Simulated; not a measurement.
# Tl_Li (0) in a 54-atom cell of LiF (Fm-3m)

Wanted: the geometry of Tl_Li at charge 0 in LiF (Fm-3m), and the states that it brings. We take a cell of 54 host atoms with 1 Li taken out and 1 Tl put in.

Method: plane-wave PAW DFT, PBEsol; relaxation and single points of a defect supercell.

## Step 1: Set-up

The cell holds 54 atoms: 26 Li, 27 F and 1 Tl. Its edges and angles: a = 8.499 Å, b = 8.499 Å, c = 8.499 Å, α = 60.0°, β = 60.0°, γ = 60.0°. It derives from LiF (space group Fm-3m). Nearest the centre at fractional (0.667, 0.667, 0.333): Tl51 at 0.00 Å, F32 at 2.00 Å, F34 at 2.00 Å, F28 at 2.00 Å, F44 at 2.00 Å, F46 at 2.00 Å, F50 at 2.00 Å, Li35 at 2.83 Å.

Screening for the image-charge correction: ε∞ = 2.09, ε0 = 9.46, from a response run on this crystal (DFPT, PBEsol) at that run's own cell.

The cell's shortest repeat is 8.5 Å.

## Step 2: Relaxation, PBEsol

Random displacements of about 0.05 Å break the site symmetry at the start, so that the relaxation can reach a distorted minimum if there is one. Forces are taken at one point at (¼, ¼, ¼).

The input, q0.relax/input.yaml:

```yaml
crystal:
  lattice:
    - [0.0, 6.00988155, 6.00988155]
    - [6.00988155, 0.0, 6.00988155]
    - [6.00988155, 6.00988155, 0.0]
  atoms:
    - { symbol: Li, position: [0.0, 0.0, 0.0] }
    - { symbol: F, position: [0.16666667, 0.16666667, 0.16666667] }
    - { symbol: Li, position: [0.0, 0.0, 0.33333333] }
    - { symbol: F, position: [0.16666667, 0.16666667, 0.5] }
    - { symbol: Li, position: [0.0, 0.0, 0.66666667] }
    - { symbol: F, position: [0.16666667, 0.16666667, 0.83333333] }
    - { symbol: Li, position: [0.0, 0.33333333, 0.0] }
    - { symbol: F, position: [0.16666667, 0.5, 0.16666667] }
    - { symbol: Li, position: [0.0, 0.33333333, 0.33333333] }
    - { symbol: F, position: [0.16666667, 0.5, 0.5] }
    - { symbol: Li, position: [0.0, 0.33333333, 0.66666667] }
    - { symbol: F, position: [0.16666667, 0.5, 0.83333333] }
    - { symbol: Li, position: [0.0, 0.66666667, 0.0] }
    - { symbol: F, position: [0.16666667, 0.83333333, 0.16666667] }
    - { symbol: Li, position: [0.0, 0.66666667, 0.33333333] }
    - { symbol: F, position: [0.16666667, 0.83333333, 0.5] }
    - { symbol: Li, position: [0.0, 0.66666667, 0.66666667] }
    - { symbol: F, position: [0.16666667, 0.83333333, 0.83333333] }
    - { symbol: Li, position: [0.33333333, 0.0, 0.0] }
    - { symbol: F, position: [0.5, 0.16666667, 0.16666667] }
    - { symbol: Li, position: [0.33333333, 0.0, 0.33333333] }
    - { symbol: F, position: [0.5, 0.16666667, 0.5] }
    - { symbol: Li, position: [0.33333333, 0.0, 0.66666667] }
    - { symbol: F, position: [0.5, 0.16666667, 0.83333333] }
    - { symbol: Li, position: [0.33333333, 0.33333333, 0.0] }
    - { symbol: F, position: [0.5, 0.5, 0.16666667] }
    - { symbol: Li, position: [0.33333333, 0.33333333, 0.33333333] }
    - { symbol: F, position: [0.5, 0.5, 0.5] }
    - { symbol: Li, position: [0.33333333, 0.33333333, 0.66666667] }
    - { symbol: F, position: [0.5, 0.5, 0.83333333] }
    - { symbol: Li, position: [0.33333333, 0.66666667, 0.0] }
    - { symbol: F, position: [0.5, 0.83333333, 0.16666667] }
    - { symbol: Li, position: [0.33333333, 0.66666667, 0.33333333] }
    - { symbol: F, position: [0.5, 0.83333333, 0.5] }
    - { symbol: Li, position: [0.33333333, 0.66666667, 0.66666667] }
    - { symbol: F, position: [0.5, 0.83333333, 0.83333333] }
    - { symbol: Li, position: [0.66666667, 0.0, 0.0] }
    - { symbol: F, position: [0.83333333, 0.16666667, 0.16666667] }
    - { symbol: Li, position: [0.66666667, 0.0, 0.33333333] }
    - { symbol: F, position: [0.83333333, 0.16666667, 0.5] }
    - { symbol: Li, position: [0.66666667, 0.0, 0.66666667] }
    - { symbol: F, position: [0.83333333, 0.16666667, 0.83333333] }
    - { symbol: Li, position: [0.66666667, 0.33333333, 0.0] }
    - { symbol: F, position: [0.83333333, 0.5, 0.16666667] }
    - { symbol: Li, position: [0.66666667, 0.33333333, 0.33333333] }
    - { symbol: F, position: [0.83333333, 0.5, 0.5] }
    - { symbol: Li, position: [0.66666667, 0.33333333, 0.66666667] }
    - { symbol: F, position: [0.83333333, 0.5, 0.83333333] }
    - { symbol: Li, position: [0.66666667, 0.66666667, 0.0] }
    - { symbol: F, position: [0.83333333, 0.83333333, 0.16666667] }
    - { symbol: Tl, position: [0.66666667, 0.66666667, 0.33333333] }
    - { symbol: F, position: [0.83333333, 0.83333333, 0.5] }
    - { symbol: Li, position: [0.66666667, 0.66666667, 0.66666667] }
    - { symbol: F, position: [0.83333333, 0.83333333, 0.83333333] }
  host:
    repeats: [3, 3, 3]
    atoms:
      - { symbol: Li, position: [0.0, 0.0, 0.0] }
      - { symbol: F, position: [0.5, 0.5, 0.5] }
basis:
  ecutwfc: 420
  xc_grid: 2
hamiltonian:
  xc: pbesol
  pseudopotentials: { kind: paw, paw: { folder: soft_1 }, xc_functional: pbe }
kpoints:
  mp_grid: { grid: [1, 1, 1], shift: [0.25, 0.25, 0.25] }
scf:
  occupations: { method: fixed }
  max_iter: 60
output:
  forces: true
  charged_corrections:
    epsilon: 2.09
    static_epsilon: 9.46
    defect_position: [0.666667, 0.666667, 0.333333]
relax:
  f_tol: 0.02
  max_steps: 80
  random_displacement: { amplitude: 0.05, seed: 4255 }
checkpoint:
  write: "../q0.relax.run"
  compress: false
  write_wavefunctions: true
  write_every: 100000
```

Run with:

```sh
dft run input.yaml --threads 4 --pin off --max-ram 7536MiB --backend cpu --events-out ev --progress --plain --runs-dir out
```

Numbers of over 12 decimals in the logs are rounded to 6 here.

The log of the run:

```text
[... repeated set-up lines and file paths are left out, and long positions are rounded to six places ...]
Engine: dft, aarch64-unknown-linux-gnu
Pseudopotentials: kind: paw
Pseudopotential: Li, paw, valence charge 3, recommended cutoff 420 eV (normal), soft_1/Li.paw
Pseudopotential: F, paw, valence charge 7, recommended cutoff 420 eV (normal), soft_1/F.paw
Pseudopotential: Tl, paw, valence charge 13, recommended cutoff 420 eV (normal), soft_1/Tl.paw
Functional definition: PBEsol
  exchange = pbesol_x
  correlation = pbesol_c
Crystal: 54 atoms, lattice volume = 434.138 Å³
Basis set: ecut = 420 eV, 8441 PW (Γ), exchange–correlation on 120×120×120 points (8 copies of the dense FFT grid, shifted against one another)
Bands: 194, of which v1, the nominal top of the filled ones, is band 140 counted from 1 (139 counted from 0)
Symmetry: 1 space group operations
k-points: 1
Non-local potential: Li, projectors of the file, l = 0: 3, l = 1: 2, l = 2: 1
Non-local potential: F, projectors of the file, l = 0: 2, l = 1: 2, l = 2: 1
Non-local potential: Tl, projectors of the file, l = 0: 2, l = 1: 2, l = 2: 2, l = 3: 1
PAW form: soft (Blöchl's): semilocal exchange-correlation on the pseudo side does not see the compensation charge
PAW frozen core: F, regenerated for the run's functional, and the local potential with it (the file was generated under x = pbe(κ = 0.804, μ = 0.219515), c = pbe(β = 0.066725))
PAW frozen core: Tl, regenerated for the run's functional, and the local potential with it (the file was generated under x = pbe(κ = 0.804, μ = 0.219515), c = pbe(β = 0.066725))
PAW one-centre angular grid: Li, 110 points (default); XC on 64 Gauss nodes
PAW one-centre angular grid: F, 110 points (default); XC on 64 Gauss nodes
PAW one-centre angular grid: Tl, 590 points (default); XC on 64 Gauss nodes
Initial density: superposition of atomic densities (chi_scale 0.1, normalization cell, long waves kept (reshape's long-wave potential 0.56 eV rms))
Initial wavefunctions: pseudopotential atomic-orbital guess
Functional: x = pbesol(κ = 0.804, μ = 0.123457), c = pbesol(β = 0.046)
SCF iter   1: F=—  HF=-38263.609389 eV  |F-HF|=—  |Δ(HF+E_count)|=         —  Δρ=7.81e-2  dr2=2.66e1  ethr=3.10e-3  ⟨swp⟩=4.0  Hψ=614  notcnv=0  defer=52
preconditioner: auto → Resta (q_TF=auto, 2.536 Å⁻¹)  ε∞=2.8  [insulator: Δε(μ)=4.343 eV  Ē_g=19.835 eV  n_scr=112 (ndim 8)  ℏωp=26.9 eV  f_vac=0.000  ε∞_Penn≈2.8]
SCF iter   2: F=—  HF=-38258.363276 eV  |F-HF|=—  |Δ(HF+E_count)|=    5.25e0  Δρ=3.61e-2  dr2=4.72e0  ethr=3.10e-3  ⟨swp⟩=3.0  Hψ=296  notcnv=0  defer=51
SCF iter   3: F=—  HF=-38258.207590 eV  |F-HF|=—  |Δ(HF+E_count)|=   1.56e-1  Δρ=1.39e-2  dr2=6.41e-1  ethr=1.69e-3  ⟨swp⟩=2.0  Hψ=297  notcnv=0  defer=50
SCF iter   4: F=—  HF=-38258.167960 eV  |F-HF|=—  |Δ(HF+E_count)|=   3.96e-2  Δρ=3.70e-3  dr2=5.34e-2  ethr=2.29e-4  ⟨swp⟩=2.0  Hψ=249  notcnv=0  defer=51
SCF iter   5: F=—  HF=-38258.175874 eV  |F-HF|=—  |Δ(HF+E_count)|=   7.91e-3  Δρ=8.37e-4  dr2=2.26e-3  ethr=1.91e-5  ⟨swp⟩=3.0  Hψ=223  notcnv=0  defer=52
SCF iter   6: F=—  HF=-38258.178072 eV  |F-HF|=—  |Δ(HF+E_count)|=   2.20e-3  Δρ=6.52e-4  dr2=1.03e-3  ethr=8.06e-7  ⟨swp⟩=2.0  Hψ=264  notcnv=0  defer=52
SCF iter   7: F=—  HF=-38258.177822 eV  |F-HF|=—  |Δ(HF+E_count)|=   2.50e-4  Δρ=8.73e-5  dr2=2.72e-5  ethr=3.69e-7  ⟨swp⟩=2.0  Hψ=308  notcnv=0  defer=52
SCF iter   8: F=-38258.177829 eV  HF=-38258.177830 eV  |F-HF|=1.54e-6  |Δ(HF+E_count)|=   7.90e-6  Δρ=2.82e-5  dr2=2.88e-6  ethr=3.57e-9  ⟨swp⟩=4.0  Hψ=563  notcnv=0
SCF 1 converged in 8 iterations: F = -38258.177829 eV  dr2 = 2.88e-6
  greatest PAW one-centre occupation: 1.000 electrons in one spin orbital (limit 2), on the Li atom at site 14 (counted from 0), in its partial waves of l = 0
relax step   1: F+E_penalty+E_count = -38258.17782862 eV  Δ(F+E_penalty+E_count) = +0.000e0 eV  max|allowed force component| = 8.056e0 eV/Å  Δτ_max = 0.0000 Å  (8 SCF iters, dr2 threshold 1.00e-5 eV, accepted)
[... the SCF cycles and remarks between the steps are left out from here to the last step ...]
relax step   2: F+E_penalty+E_count = -38263.55622280 eV  Δ(F+E_penalty+E_count) = -5.378e0 eV  max|allowed force component| = 2.988e0 eV/Å  Δτ_max = 0.1973 Å  (6 SCF iters, dr2 threshold 1.00e-4 eV, accepted)
relax step   3: F+E_penalty+E_count = -38264.88616819 eV  Δ(F+E_penalty+E_count) = -1.330e0 eV  max|allowed force component| = 2.805e-1 eV/Å  Δτ_max = 0.1877 Å  (6 SCF iters, dr2 threshold 1.00e-4 eV, accepted)
relax step   4: F+E_penalty+E_count = -38264.92965432 eV  Δ(F+E_penalty+E_count) = -4.349e-2 eV  max|allowed force component| = 3.120e-2 eV/Å  Δτ_max = 0.0375 Å  (6 SCF iters, dr2 threshold 4.92e-6 eV, accepted)
relax step   5: F+E_penalty+E_count = -38264.89453360 eV  Δ(F+E_penalty+E_count) = +3.512e-2 eV  max|allowed force component| = 1.571e-1 eV/Å  Δτ_max = 0.0810 Å  (8 SCF iters, rejected (line search))
relax step   6: F+E_penalty+E_count = -38264.92986848 eV  Δ(F+E_penalty+E_count) = -2.142e-4 eV  max|allowed force component| = 3.928e-2 eV/Å  Δτ_max = 0.0095 Å  (8 SCF iters, accepted)
SCF iter   1: F=—  HF=-38264.930708 eV  |F-HF|=—  |Δ(HF+E_count)|=         —  Δρ=6.62e-4  dr2=9.00e-4  ethr=2.25e-6  ⟨swp⟩=5.0  Hψ=346  notcnv=0  defer=51
SCF iter   2: F=—  HF=-38264.930738 eV  |F-HF|=—  |Δ(HF+E_count)|=   3.02e-5  Δρ=3.24e-4  dr2=1.54e-4  ethr=3.21e-7  ⟨swp⟩=2.0  Hψ=289  notcnv=0  defer=51
SCF iter   3: F=—  HF=-38264.930798 eV  |F-HF|=—  |Δ(HF+E_count)|=   5.99e-5  Δρ=9.03e-5  dr2=2.17e-5  ethr=5.49e-8  ⟨swp⟩=2.0  Hψ=231  notcnv=0  defer=50
SCF iter   4: F=—  HF=-38264.931182 eV  |F-HF|=—  |Δ(HF+E_count)|=   3.83e-4  Δρ=3.38e-5  dr2=3.41e-6  ethr=7.74e-9  ⟨swp⟩=2.0  Hψ=249  notcnv=0  defer=50
SCF iter   5: F=—  HF=-38264.931181 eV  |F-HF|=—  |Δ(HF+E_count)|=   8.41e-7  Δρ=9.31e-6  dr2=2.26e-7  ethr=1.22e-9  ⟨swp⟩=2.0  Hψ=254  notcnv=0  defer=50
SCF iter   6: F=-38264.931181 eV  HF=-38264.931181 eV  |F-HF|=5.12e-8  |Δ(HF+E_count)|=   8.26e-8  Δρ=4.93e-6  dr2=6.14e-8  ethr=3.57e-11  ⟨swp⟩=4.0  Hψ=479  notcnv=0
SCF 7 converged in 6 iterations: F = -38264.931181 eV  dr2 = 6.14e-8
relax step   7: F+E_penalty+E_count = -38264.93118103 eV  Δ(F+E_penalty+E_count) = -1.313e-3 eV  max|allowed force component| = 1.502e-3 eV/Å  Δτ_max = 0.0052 Å  (6 SCF iters, accepted)
NSCF: frozen V_eff on 1 k-points
the band table was solved once a step of the walk had ended and its energy, with any forces and stress, was formed, with the checks that follow a solve (936 applications of the Hamiltonian). They found nothing against the state; [...]
SCF converged after 6 iterations
Free energy (F): -38264.931181 eV
Harris-Foulkes:  -38264.931181 eV  (|F-HF|=5.12e-8)
Internal energy: -38264.931181 eV  (E = F + TS)
E sigma→0 (E₀):  -38264.931181 eV
Fermi energy:    5.089022 eV
--- Per-component energies (eV) ---
  E_band       = -2908.180279
  E_kinetic    = 6093.932151
  E_local      = -17833.338800  (includes V_loc(G=0)·N_el)
  E_nonlocal   = 2182.565287
  E_hartree    = 6201.248153
  E_xc         = -2501.168958
  E_vxc        = -3116.237485  (∫ρ·V_xc dr)
  E_paw        = -15980.433045  (= ΣΔE_a)
  E_vpaw       = -2637.625661  (= ΣTr[D̂ρ^β])
  E_aug_tail   = 0.026131  (compensation charges beyond the density's cutoff)
  E_ewald      = -16428.946384
  E_core_change = 1.184285  (= ΣΔE_core)
  E_smearing   = -0.000000  (= −TS)
  E_closure    = 0.000000  (closes the sum)
  Σ components = -38264.931181   (vs F -38264.931181, Δ=0.00e0)
--- Forces (eV/Å), atoms counted from 1 ---
  atom   1  Li     0.00009635    -0.00043287     0.00079472
  atom   2  F     -0.00004606     0.00011542     0.00022941
  [... 25 atoms left out ...]
  atom  28  F     -0.00045755    -0.00040869    -0.00033171
  [... 3 atoms left out ...]
  atom  32  F     -0.00080423    -0.00008185    -0.00059379
  [... 1 atom left out ...]
  atom  34  F      0.00055511    -0.00005955    -0.00020809
  atom  35  Li     0.00064036    -0.00019316    -0.00025216
  [... 8 atoms left out ...]
  atom  44  F     -0.00004944    -0.00098855    -0.00012436
  [... 1 atom left out ...]
  atom  46  F      0.00018614     0.00057807     0.00022856
  atom  47  Li    -0.00028715     0.00057057    -0.00084370
  [... 2 atoms left out ...]
  atom  50  F     -0.00014915     0.00057149     0.00060441
  atom  51  Tl     0.00009305    -0.00022454     0.00015306
  [... 1 atom left out ...]
  atom  53  Li    -0.00138335    -0.00111004     0.00068167
  [... 1 atom left out ...]
  max |Σ_I F_I| component: 2.44e-5 eV/Å
--- Band table (eV) ---
  k-point 0: bands = ["-38.4896", "-38.4689", "-38.4616", "-38.4615", [... 186 left out ...] "19.1429", "19.2927", "19.3293", "19.3293"]
--- Relaxed structure (7 steps of the walk, 6 accepted, 0 SCFs on fresh bases) ---
  F+E_penalty+E_count = -38264.93118103 eV   max|allowed force component| = 1.502e-3 eV/Å
  atoms:
    - { symbol: Li, position: [0.006817, 0.008267, -0.008274] }
    - { symbol: F, position: [0.165822, 0.167305, 0.165765] }
    [... 25 atoms left out ...]
    - { symbol: F, position: [0.470091, 0.471621, 0.527965] }
    [... 3 atoms left out ...]
    - { symbol: F, position: [0.470080, 0.862739, 0.136845] }
    [... 1 atom left out ...]
    - { symbol: F, position: [0.470710, 0.863029, 0.528287] }
    - { symbol: Li, position: [0.322786, 0.667306, 0.675679] }
    [... 8 atoms left out ...]
    - { symbol: F, position: [0.861255, 0.471548, 0.136841] }
    [... 1 atom left out ...]
    - { symbol: F, position: [0.861545, 0.472166, 0.528303] }
    - { symbol: Li, position: [0.665848, 0.324287, 0.675675] }
    [... 2 atoms left out ...]
    - { symbol: F, position: [0.861544, 0.863085, 0.137375] }
    - { symbol: Tl, position: [0.665851, 0.667300, 0.332520] }
    [... 1 atom left out ...]
    - { symbol: Li, position: [0.665926, 0.667423, 0.675498] }
    [... 1 atom left out ...]
```

The job ended after 30 s (4 threads of Arm Neoverse V1, shared host; peak memory 0.83 GiB).

The steps of the relaxation:

```csv
step,energy less that of the first step (eV),largest force component (eV/Å)
1,0.0000,8.0560
2,-5.3784,2.9885
3,-6.7083,0.2805
4,-6.7518,0.0312
5,-6.7167,0.1571
6,-6.7520,0.0393
7,-6.7534,0.0015
```

Relaxation step 5 was tried and not accepted.

The atoms that moved most (Å, from the sites as typed, ahead of the random displacement, the mean shift of all atoms taken out):

```csv
atom,dx,dy,dz,length
F44,-0.350,-0.002,-0.002,0.350
F32,-0.002,-0.350,-0.002,0.350
F28,-0.002,-0.002,-0.350,0.350
F50,0.003,0.003,0.349,0.349
F46,0.003,0.349,0.003,0.349
F34,0.349,0.003,0.003,0.349
Li7,-0.092,-0.001,-0.001,0.092
Li19,-0.001,-0.092,-0.001,0.092
```

The largest force component ends at 0.0015 eV/Å, within the tolerance of 0.02 eV/Å. The energy fell by 6.75 eV, counted from the randomly displaced start.

Neighbours of Tl51 at the end:

```csv
atom,distance (Å)
F44,2.352
F28,2.353
F32,2.353
F46,2.353
F50,2.353
F34,2.353
Li49,2.915
Li45,2.915
Li33,2.915
Li15,2.916
Li39,2.916
Li13,2.916
Li37,2.916
Li9,2.916
Li53,2.916
Li47,2.916
```

[end of part 1 of 2]

[Logs are printed without paths, hosts, clocks, repeated set-up lines and the standing remarks that a program may print on its own settings, such as how far it seeks lower states.]

[Hosts, paths, dates, database ids (printed as entryN), source tags and the programs' standing remarks are cut or masked in the printed files.]

[A defect's name tells the site on which it was built; relaxed atoms can leave that site.]

[For some hosts the program warned that the k-mesh of the response run may be too coarse for force constants and the static dielectric constant; such warnings are not shown here.]
